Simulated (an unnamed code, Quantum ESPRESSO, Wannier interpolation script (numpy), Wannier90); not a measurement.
# Berry curvature and Hall response of HfCo, part 2 of 2

How large a transverse current does the Berry curvature of HfCo drive, and how does it follow the filling?

Quantum ESPRESSO and Wannier90; PBE, plane waves, spinors with spin–orbit coupling; Wannier interpolation.

So far. Step 2 (Self-consistent run): The run ends ferromagnetic, in the typed pattern.

## 7. Hall conductivity by postw90

Level of this step: PBE plane-wave DFT on spinors with spin-orbit coupling, PseudoDojo norm-conserving fully relativistic potentials; Wannier interpolation, rigid bands, intrinsic parts; majority spin along the axis (Wannier90).

postw90 sums the same curvature point by point at zero temperature, here on a coarse mesh as a check of size and sign.

File w.win:

```
(the same file with)
berry = true
berry_task = ahc
berry_kmesh = 12 12 12
berry_curv_adpt_kmesh = 5
berry_curv_adpt_kmesh_thresh = 100
fermi_energy_min = 16.1427
fermi_energy_max = 18.1427
fermi_energy_step = 0.1
```

Run with:

```console
> OMP_NUM_THREADS=1 mpirun -n 2 postw90.x w > ahc.out
```

Output:

```text
[excerpt: banners, tables of k-points and intermediate centres left out]
                                    SYSTEM
                                    ------
                              Lattice Vectors (Ang)
                    a_1     3.164000   0.000000   0.000000
                    a_2     0.000000   3.164000   0.000000
                    a_3     0.000000   0.000000   3.164000
                   Unit Cell Volume:      31.67447  (Ang^3)
                        Reciprocal-Space Vectors (Ang^-1)
                    b_1     1.985836   0.000000   0.000000
                    b_2     0.000000   1.985836   0.000000
                    b_3     0.000000   0.000000   1.985836
 *----------------------------------------------------------------------------*
 |   Site       Fractional Coordinate          Cartesian Coordinate (Ang)     |
 +----------------------------------------------------------------------------+
 | hf   1   0.50000   0.50000   0.50000   |    1.58200   1.58200   1.58200    |
 | co   1   0.00000   0.00000   0.00000   |    0.00000   0.00000   0.00000    |
 *----------------------------------------------------------------------------*
 *-------------------------------- POSTW90 -----------------------------------*
 |  Number of Wannier Functions               :                36             |
 |  Number of electrons per state             :                 1             |
 |  Scissor shift applied to conduction bands :             0.000             |
 |  Number of valence bands                   :       not defined             |
 |  Fermi energy     :      21 steps from   16.143 to   18.143 eV             |
 |  Output verbosity (1=low, 5=high)          :                 1             |
 |  Timing Level (1=low, 5=high)              :                 1             |
[... cut ...]
 ==========    -0.0000     0.0000   -69.9162
 Fermi energy (ev):   17.1427
  Points triggering refinement:   12( 0.69%)
 AHC (S/cm)       x          y          z
 ==========     0.0000     0.0000    29.9237
 Fermi energy (ev):   17.2427
  Points triggering refinement:    8( 0.46%)
 AHC (S/cm)       x          y          z
 ==========    -0.0000     0.0000   -98.9944
 Fermi energy (ev):   17.3427
  Points triggering refinement:    0( 0.00%)
 AHC (S/cm)       x          y          z
 ==========    -0.0000    -0.0000    43.0215
 Fermi energy (ev):   17.4427
  Points triggering refinement:    8( 0.46%)
 AHC (S/cm)       x          y          z
 ==========    -0.0000     0.0000  -104.3497
 Fermi energy (ev):   17.5427
  Points triggering refinement:   24( 1.39%)
 AHC (S/cm)       x          y          z
 ==========    -0.0000     0.0000   149.4294
 Fermi energy (ev):   17.6427
  Points triggering refinement:    0( 0.00%)
 AHC (S/cm)       x          y          z
 ==========     0.0000     0.0000     1.9080
 Fermi energy (ev):   17.7427
  Points triggering refinement:    8( 0.46%)
 AHC (S/cm)       x          y          z
 ==========     0.0000     0.0000   130.4525
 Fermi energy (ev):   17.8427
  Points triggering refinement:   24( 1.39%)
 AHC (S/cm)       x          y          z
 ==========    -0.0000     0.0000   491.5142
 Fermi energy (ev):   17.9427
  Points triggering refinement:    0( 0.00%)
 AHC (S/cm)       x          y          z
 ==========     0.0000     0.0000   822.9575
 Fermi energy (ev):   18.0427
  Points triggering refinement:    8( 0.46%)
 AHC (S/cm)       x          y          z
 ==========    -0.0000     0.0000   451.6182
 Fermi energy (ev):   18.1427
  Points triggering refinement:    8( 0.46%)
 AHC (S/cm)       x          y          z
 ==========     0.0000     0.0000   403.6510
 *===========================================================================*
 *===========================================================================*
 All done: postw90 exiting
```

The job ended (2 MPI ranks of Arm Neoverse V2, shared host).

T = 0 K, mesh [12, 12, 12]. The anomalous Hall conductivity, xy by shift of the Fermi energy, zero at the Fermi energy typed for the model:

```
shift of the Fermi energy (eV)  anomalous Hall conductivity, xy (S/cm)
                        -1.000                                    -667
                        -0.900                                    -309
                        -0.800                                    -333
                        -0.700                                    -385
                        -0.600                                    -155
                        -0.500                                   -77.8
                        -0.400                                    -194
                        -0.300                                    -192
                        -0.200                                    -164
                        -0.100                                   -69.9
                         0.000                                    29.9
                         0.100                                     -99
                         0.200                                      43
                         0.300                                    -104
                         0.400                                     149
                         0.500                                     1.9
                         0.600                                     130
                         0.700                                     492
                         0.800                                     823
                         0.900                                     452
                         1.000                                     404
```

The scan is centred on the Fermi energy typed for the model. At zero temperature and on this coarse mesh it is a rough check.

## 8. Interpolation on dense meshes

Now the model is summed over the zone. Several meshes show the convergence; the finer ones use the symmetry of the state to skip equivalent points.

A script takes Wannier90's subspace and gauge as they are, with no iterations of its own, and reads the exact spin matrices. Pairs of states closer than 0.02 eV are damped in the spin and orbital sums (the key broadening serves the optics alone). Meshes are rounded to multiples of the Wannier mesh, and the results are averaged over the point group, which imposes its zeros and equalities. The key l_leaves_out drops the listed p shells from the orbital operator. Vectors are given as (σ_yz, σ_zx, σ_xy). The axis is that of the majority spin, which the programs print as a positive magnetization (up less down electrons); the magnetic moment of electrons points against their spin, so papers that count along it give the other sign.

File berry.in:

```
seed = w
model = wannier90
reduce_mesh = true
fermi_energy = 17.14270
temperature = 200
threads = 2
electrons = 13
moments = -0.000 -0.000 -0.050  -0.000 -0.000 0.920
meshes = 16 16 16  36 36 36  56 56 56
outer_window = 8.66 58.45
frozen_window = 8.66 20.14
l_leaves_out = 2 5  # p shells of the metals
broadening = 0.2
plane = -0.5 -0.0 -0.5  1 0 0  0 0 1
plane_points = 61
node_window = 0.2
node_mesh = 14
```

Run with:

```console
> python berry.py berry.in
```

Output:

```text
Wannier interpolation of Berry-phase quantities

 bands 74, functions 36, k-points 64 (4 4 4), neighbours 6
 states in the outer window: 64 to 72; frozen: 16 to 22
 subspace: Omega_I = 28.5190 A^2 [...]; least singular value of the projections 5.21e-02; [...]; share on the trial orbitals 0.9605
 total spread 50.2497 A^2
   n      centre (A)                     spread (A^2)
   1    1.5820    1.5820    1.5820     2.2981
   2    1.5820    1.5820    1.5820     2.2953
   3    1.5820    1.5820    1.5820     2.4009
   4    1.5820    1.5820    1.5820     2.3931
   5    1.5820    1.5820    1.5820     2.4010
   6    1.5820    1.5820    1.5820     2.3931
[...]
sums are averaged over 16 operations of the point group (8 with time reversal)
 Fermi level of the model for 13 electrons at 200 K: 17.0986 eV (-44 meV from the typed one)
 model ready after 4 s

 anomalous Hall conductivity at the Fermi level (S/cm)
   mesh            T = 0: yz          zx          xy    |  T: yz          zx          xy       seconds   points summed
   16   16   16          0.0         0.0       598.7  |         0.0         0.0       488.2       5.0      4096
   36   36   36          0.0         0.0       594.7  |         0.0         0.0       111.2       5.8      4800
   56   56   56          0.0         0.0       686.8  |         0.0         0.0       380.3      21.8     18432
 mesh 16 16 16: spin Hall z:xy x:yz y:zx     554.4     625.1     390.9; orbital    2636.6    2675.3    2799.5; Nernst   0.000   0.000  -0.973
 mesh 36 36 36: spin Hall z:xy x:yz y:zx     476.6     647.3     570.9; orbital    2510.1    2748.6    2953.9; Nernst   0.000   0.000  -5.403
 mesh 56 56 56: spin Hall z:xy x:yz y:zx     456.7     526.0     443.8; orbital    2730.5    2777.3    2756.7; Nernst   0.000   0.000  -5.419
 largest part removed by the averaging on the shifted mesh 16 16 16 (noise of model and mesh): ahc 16, shc 103, ohc 210

 at the Fermi level, T = 200 K: states below 13.002, density of states 1.588 /eV a cell
 anomalous Nernst conductivity yz zx xy (A/(m K)):     0.000     0.000    -5.419
 plasma energies xx yy zz (eV):    4.550    4.550    4.582
 spin moment of the model (muB):    0.000    0.000    0.845
 orbital moment about the atoms (muB):   0.0000   0.0000   0.0686
 spin Hall conductivity ((hbar/e) S/cm); rows current, columns field
   x         0.0        0.0        0.0
             0.0        0.0      526.0
             0.0     -443.8        0.0
   y         0.0        0.0     -526.0
             0.0        0.0        0.0
           443.8        0.0        0.0
   z         0.0      456.7        0.0
          -456.7        0.0        0.0
             0.0        0.0        0.0
 orbital (atom-centred) Hall conductivity ((hbar/e) S/cm); rows current, columns field
   x         0.0        0.0        0.0
             0.0        0.0     2777.3
             0.0    -2756.7        0.0
   y         0.0        0.0    -2777.3
             0.0        0.0        0.0
          2756.7        0.0        0.0
   z         0.0     2730.5        0.0
         -2730.5        0.0        0.0
             0.0        0.0        0.0
[...]
curvature map on 61 x 61 points: largest |Omega| x y z (A^2)       31.9        0.0       17.9

 touching points of neighbouring bands within 0.2 eV: 40 found (6 s; the search isn't exhaustive)
    k (fractional)              lower band  E-EF (eV)  Chern number
  -0.4908  -0.4908   0.5000       15      -0.080 line or unresolved
   0.4908   0.4908   0.5000       15      -0.080 line or unresolved
   0.3104   0.2973   0.3105       13       0.054 line or unresolved
   0.0293  -0.1348  -0.5000       14      -0.023 line or unresolved
  -0.1348   0.0293  -0.5000       14      -0.023 line or unresolved
   0.0000  -0.5000  -0.1357       14      -0.041 line or unresolved
  -0.5000   0.0000  -0.1357       14      -0.041 line or unresolved
  -0.1517  -0.4523   0.0000       14       0.096 line or unresolved
  -0.4523  -0.1517   0.0000       14       0.096 line or unresolved
   0.0000   0.0704  -0.3550       13      -0.131 line or unresolved
   0.0704   0.0000  -0.3550       13      -0.131 line or unresolved
   0.5000   0.0000   0.1357       14      -0.041 line or unresolved
   0.0000  -0.5000   0.1357       14      -0.041 line or unresolved
   0.1350   0.0245   0.5000       14      -0.029 line or unresolved
   0.0245   0.1350  -0.5000       14      -0.029 line or unresolved
   0.0000  -0.3571   0.0675       13      -0.147 line or unresolved
  -0.3571   0.0000   0.0675       13      -0.147 line or unresolved
   0.2438   0.2661  -0.5000       14       0.071 line or unresolved
   0.2661   0.2438  -0.5000       14       0.071 line or unresolved
   0.1069   0.1092   0.5000       14       0.102 line or unresolved
   0.1743  -0.5000   0.3660       14       0.051 line or unresolved
  -0.5000   0.1743   0.3660       14       0.051 line or unresolved
  -0.4859  -0.4056   0.0000       12      -0.073 line or unresolved
  -0.4056  -0.4859   0.0000       12      -0.073 line or unresolved
   0.1433  -0.4626   0.0000       14       0.030 line or unresolved
  -0.4626   0.1433   0.0000       14       0.030 line or unresolved
   0.4908  -0.4908   0.5000       15      -0.080 line or unresolved
  -0.4908   0.4908   0.5000       15      -0.080 line or unresolved
  -0.3799  -0.5000   0.1662       14       0.050 line or unresolved
  -0.5000  -0.3799   0.1662       14       0.050 line or unresolved
  -0.4983  -0.0694  -0.5000       12       0.010 line or unresolved
  -0.0694  -0.4983  -0.5000       12       0.010 line or unresolved
   0.0000  -0.3571  -0.0675       13      -0.147 line or unresolved
  -0.3571   0.0000  -0.0675       13      -0.147 line or unresolved
   0.1542  -0.4964  -0.5000       14      -0.037 line or unresolved
  -0.4964   0.1542  -0.5000       14      -0.037 line or unresolved
   0.4976   0.0687  -0.5000       12       0.014 line or unresolved
   0.0687   0.4976  -0.5000       12       0.014 line or unresolved
  -0.2742   0.2367   0.5000       14       0.070 line or unresolved
   0.2367  -0.2742   0.5000       14       0.070 line or unresolved

 done after 47 s
```

It took 47 s on 2 threads; peak memory 0.34 GiB; 83 s of CPU time.

The model could not be held against a path, so its sums are not taken as properties.

Read from the output:

- least singular value of the projections: 0.05206

## 9. Spin Hall conductivity by postw90

postw90 gives one component by its own formula, as a check of size and sign.

File w.win:

```
(the same file with)
berry = true
berry_task = shc
shc_method = qiao
berry_kmesh = 12 12 12
shc_alpha = 1
shc_beta = 2
shc_gamma = 3
kubo_adpt_smr = false
kubo_smr_fixed_en_width = 0.1
fermi_energy_min = 16.1427
fermi_energy_max = 18.1427
fermi_energy_step = 0.1
```

Run with:

```console
> OMP_NUM_THREADS=1 mpirun -n 2 postw90.x w > shc.out
```

Output:

```text
[excerpt: banners, tables of k-points and intermediate centres left out]
                                    SYSTEM
                                    ------
                              Lattice Vectors (Ang)
                    a_1     3.164000   0.000000   0.000000
                    a_2     0.000000   3.164000   0.000000
                    a_3     0.000000   0.000000   3.164000
                   Unit Cell Volume:      31.67447  (Ang^3)
                        Reciprocal-Space Vectors (Ang^-1)
                    b_1     1.985836   0.000000   0.000000
                    b_2     0.000000   1.985836   0.000000
                    b_3     0.000000   0.000000   1.985836
 *----------------------------------------------------------------------------*
 |   Site       Fractional Coordinate          Cartesian Coordinate (Ang)     |
 +----------------------------------------------------------------------------+
 | hf   1   0.50000   0.50000   0.50000   |    1.58200   1.58200   1.58200    |
 | co   1   0.00000   0.00000   0.00000   |    0.00000   0.00000   0.00000    |
 *----------------------------------------------------------------------------*
 *-------------------------------- POSTW90 -----------------------------------*
 |  Number of Wannier Functions               :                36             |
 |  Number of electrons per state             :                 1             |
 |  Scissor shift applied to conduction bands :             0.000             |
 |  Number of valence bands                   :       not defined             |
 |  Fermi energy     :      21 steps from   16.143 to   18.143 eV             |
 |  Output verbosity (1=low, 5=high)          :                 1             |
 |  Timing Level (1=low, 5=high)              :                 1             |
[... cut ...]
 +----------------------------------------------------------------------------+
 | Completeness relation is fully satisfied [Eq. (B1), PRB 56, 12847 (1997)]  |
 +----------------------------------------------------------------------------+
 |                  b_k Vectors (Ang^-1) and Weights (Ang^2)                  |
 |                  ----------------------------------------                  |
 |            No.         b_k(x)      b_k(y)      b_k(z)        w_b           |
 |            ---        --------------------------------     --------        |
 +----------------------------------------------------------------------------+
 |                           b_k Directions (Ang^-1)                          |
 |                           -----------------------                          |
 |            No.           x           y           z                         |
 |            ---        --------------------------------                     |
 +----------------------------------------------------------------------------+
 Reading restart information from file w.chk :
 written on   at 19:59:43 ... done
 Reading overlaps from w.mmn in get_AA_R
 Reading spin matrices from w.spn in get_SS_R : Created
 Reading spin matrices from w.spn in get_SHC_R : Created
 Reading overlaps from w.mmn in get_SHC_R
 Properties calculated in module  b e r r y
   * Spin Hall Conductivity
     Qiao's SHC (Phys.Rev.B 98.214402)
     Fermi energy scan
 Calculation started
 Interpolation grid: 12 12 12
 Using fixed smearing
       fixed smearing width    0.100 eV
 Output data files related to Spin Hall conductivity:
   * w-shc-fermiscan.dat
 All done: postw90 exiting
```

Hardware: 2 MPI ranks.

T = 0 K, mesh [12, 12, 12]. Spin Hall conductivity, z:xy against shift of the Fermi energy, zero at the Fermi energy typed for the model:

```
shift of the Fermi energy (eV)  spin Hall conductivity, z:xy ((hbar/e) S/cm)
                        -1.000                                           316
                        -0.900                                           192
                        -0.800                                           179
                        -0.700                                           267
                        -0.600                                           167
                        -0.500                                           200
                        -0.400                                           254
                        -0.300                                           251
                        -0.200                                           396
                        -0.100                                           623
                         0.000                                           915
                         0.100                                           666
                         0.200                                           346
                         0.300                                           477
                         0.400                                           540
                         0.500                                           309
                         0.600                                           138
                         0.700                                          -371
                         0.800                                          -283
                         0.900                                          -423
                         1.000                                          -529
```

The scan is centred on the Fermi energy typed for the model. At zero temperature and on this coarse mesh it is a rough check.

## 10. What came out

| Property | Result |
| --- | --- |
| Hall conductivities | none obtained |

What this shows: No Hall value is taken from this chain: the model could not be checked on a path, as told above.

[Logs and program files are shortened in this print: banners, set-up blocks, solver, clock and traceback lines can be left out without a mark of their own.]

[Logs are printed without paths, hosts, clocks, repeated set-up lines and the standing remarks that a program may print on its own settings, such as how far it seeks lower states.]

[Hosts, paths, dates, database ids (printed as entryN), source tags and the programs' standing remarks are cut or masked in the printed files.]

[Where a cell is said to come from a database of computed structures, the database is the Materials Project.]

[Lattice constants of own cells that a recipe calls measured were typed without a cited source.]

[This study's Quantum ESPRESSO runs used version 7.5.]
